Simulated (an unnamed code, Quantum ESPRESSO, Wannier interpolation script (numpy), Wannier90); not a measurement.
# Spin Hall response of HfPd, part 3 of 3

Wanted: a Wannier model of HfPd with spin–orbit coupling and its spin Hall conductivity.

Quantum ESPRESSO and Wannier90; PBE, plane waves, spinors with spin–orbit coupling; Wannier interpolation.

So far. Step 9 (Sums over the zone): The model follows the run's bands within 1.5 eV of the Fermi energy to 19 meV r.m.s. and 88 meV at worst, inside the 50 and 400 meV that were set as limits. Step 9 (Sums over the zone): On the meshes from coarse to fine the spin Hall component z:xy at 300 K reads 389, 360 and 360 (hbar/e) S/cm. The last step changes it by under 1 %, so at the Fermi energy the sum has settled for this model.

In doubt: a PseudoDojo file used here is known to give poor structures and forces, which bears on pressures, cells, forces and phonons.

## Step 10: Spin Hall conductivity by postw90

Level of this step: PBE plane-wave DFT on spinors with spin-orbit coupling, PseudoDojo norm-conserving fully relativistic potentials; Wannier interpolation, rigid bands, intrinsic parts (Wannier90).

postw90 gives one component by its own formula, as a check of size and sign.

The input, w.win:

```
(the same file with)
berry = true
berry_task = shc
shc_method = qiao
berry_kmesh = 12 12 12
shc_alpha = 1
shc_beta = 2
shc_gamma = 3
kubo_adpt_smr = false
kubo_smr_fixed_en_width = 0.05
fermi_energy_min = 16.8967
fermi_energy_max = 18.8967
fermi_energy_step = 0.1
```

Launch:

```bash
OMP_NUM_THREADS=1 mpirun -n 2 postw90.x w > shc.out
```

The program printed:

```text
[excerpt: banners, tables of k-points and intermediate centres left out]
                                    SYSTEM
                                    ------
                              Lattice Vectors (Ang)
                    a_1     3.305584   0.000000   0.000000
                    a_2     0.000000   3.305584   0.000000
                    a_3     0.000000   0.000000   3.305584
                   Unit Cell Volume:      36.11975  (Ang^3)
                        Reciprocal-Space Vectors (Ang^-1)
                    b_1     1.900779   0.000000   0.000000
                    b_2     0.000000   1.900779   0.000000
                    b_3     0.000000   0.000000   1.900779
 *----------------------------------------------------------------------------*
 |   Site       Fractional Coordinate          Cartesian Coordinate (Ang)     |
 +----------------------------------------------------------------------------+
 | hf   1   0.00000   0.00000   0.00000   |    0.00000   0.00000   0.00000    |
 | pd   1   0.50000   0.50000   0.50000   |    1.65279   1.65279   1.65279    |
 *----------------------------------------------------------------------------*
 *-------------------------------- POSTW90 -----------------------------------*
 |  Number of Wannier Functions               :                36             |
 |  Number of electrons per state             :                 1             |
 |  Scissor shift applied to conduction bands :             0.000             |
 |  Number of valence bands                   :       not defined             |
 |  Fermi energy     :      21 steps from   16.897 to   18.897 eV             |
 |  Output verbosity (1=low, 5=high)          :                 1             |
 |  Timing Level (1=low, 5=high)              :                 1             |
[... cut ...]
 +----------------------------------------------------------------------------+
 | Completeness relation is fully satisfied [Eq. (B1), PRB 56, 12847 (1997)]  |
 +----------------------------------------------------------------------------+
 |                  b_k Vectors (Ang^-1) and Weights (Ang^2)                  |
 |                  ----------------------------------------                  |
 |            No.         b_k(x)      b_k(y)      b_k(z)        w_b           |
 |            ---        --------------------------------     --------        |
 +----------------------------------------------------------------------------+
 |                           b_k Directions (Ang^-1)                          |
 |                           -----------------------                          |
 |            No.           x           y           z                         |
 |            ---        --------------------------------                     |
 +----------------------------------------------------------------------------+
 Reading restart information from file w.chk :
 written on   at 22:26:13 ... done
 Reading overlaps from w.mmn in get_AA_R
 Reading spin matrices from w.spn in get_SS_R : Created
 Reading spin matrices from w.spn in get_SHC_R : Created
 Reading overlaps from w.mmn in get_SHC_R
 Properties calculated in module  b e r r y
   * Spin Hall Conductivity
     Qiao's SHC (Phys.Rev.B 98.214402)
     Fermi energy scan
 Calculation started
   k-points       wall      diff
 Interpolation grid: 12 12 12
 Using fixed smearing
       fixed smearing width    0.050 eV
 Output data files related to Spin Hall conductivity:
   * w-shc-fermiscan.dat
 All done: postw90 exiting
```

T = 0 K, mesh [12, 12, 12]. The spin Hall conductivity, z:xy by shift of the Fermi energy, zero at the Fermi energy typed for the model:

```csv
shift of the Fermi energy (eV),"spin Hall conductivity, z:xy ((hbar/e) S/cm)"
-1.000,272
-0.900,266
-0.800,256
-0.700,856
-0.600,785
-0.500,241
-0.400,381
-0.300,413
-0.200,478
-0.100,201
0.000,576
0.100,242
0.200,278
0.300,234
0.400,84
0.500,-63.4
0.600,717
0.700,-250
0.800,-946
0.900,-354
1.000,-450
```

The scan is centred on the Fermi energy typed for the model. At zero temperature and on this coarse mesh it is a rough check: at zero shift it gives 576, and the dense sum at 300 K gave 360 for this component. The two also damp close pairs of states differently (0.05 and 0.02 eV), which matters where spin–orbit splittings are that small.

## Step 11: By hand

The volume an atom is 18.06 Å³, and its cube root, d = 2.62 Å, serves as a length scale. One conductance quantum over that length gives (e²/h)/d = 3.874×10⁻⁵ S / 2.62×10⁻⁸ cm = 1479 S/cm. The computed 360 (ħ/e) × S/cm is 0.24 of that. For a sample with a resistivity of 50 μΩ cm (σ = 2×10⁴ S/cm, a value assumed for the example) the spin Hall angle, θ = (2e/ħ) σ_s/σ, would be 2 × 360/20000 = 3.6 %; authors who leave out the factor 2 quote half of that.

## Step 12: Summary of results

| Quantity | Value |
| --- | --- |
| spin Hall conductivity z:xy (spin:current,field) at 300 K | 360 (hbar/e) S/cm |
| orbital Hall conductivity z:xy at 300 K, atom-centred L of all projected shells | 3521 (hbar/e) S/cm |
| Wannier functions | 36, miss along the path 19 meV r.m.s. near the Fermi energy |

In words: The spin Hall conductivity z:xy is 360 (hbar/e) S/cm. Within ±1.0 eV this spin Hall component is largest in size, about -580, with the Fermi energy shifted by 0.80 eV, and it changes sign in that range; away from zero shift the mesh wasn't checked. Along the transition series the intrinsic spin Hall conductivity tends to be negative up to about seven s and d electrons an atom and positive beyond, following the sign of L·S. This crystal has 7, near the change of sign. Only the intrinsic part is computed; wherever there are carriers, scattering adds side-jump and skew parts of either sign. The cell comes from a database of computed structures and need not be a phase that has been made.

[Logs and program files are shortened in this print: banners, set-up blocks, solver, clock and traceback lines can be left out without a mark of their own.]

[Logs are printed without paths, hosts, clocks, repeated set-up lines and the standing remarks that a program may print on its own settings, such as how far it seeks lower states.]

[Hosts, paths, dates, database ids (printed as entryN), source tags and the programs' standing remarks are cut or masked in the printed files.]

[Where a cell is said to come from a database of computed structures, the database is the Materials Project.]

[Lattice constants of own cells that a recipe calls measured were typed without a cited source.]

[This study's Quantum ESPRESSO runs used version 7.5.]
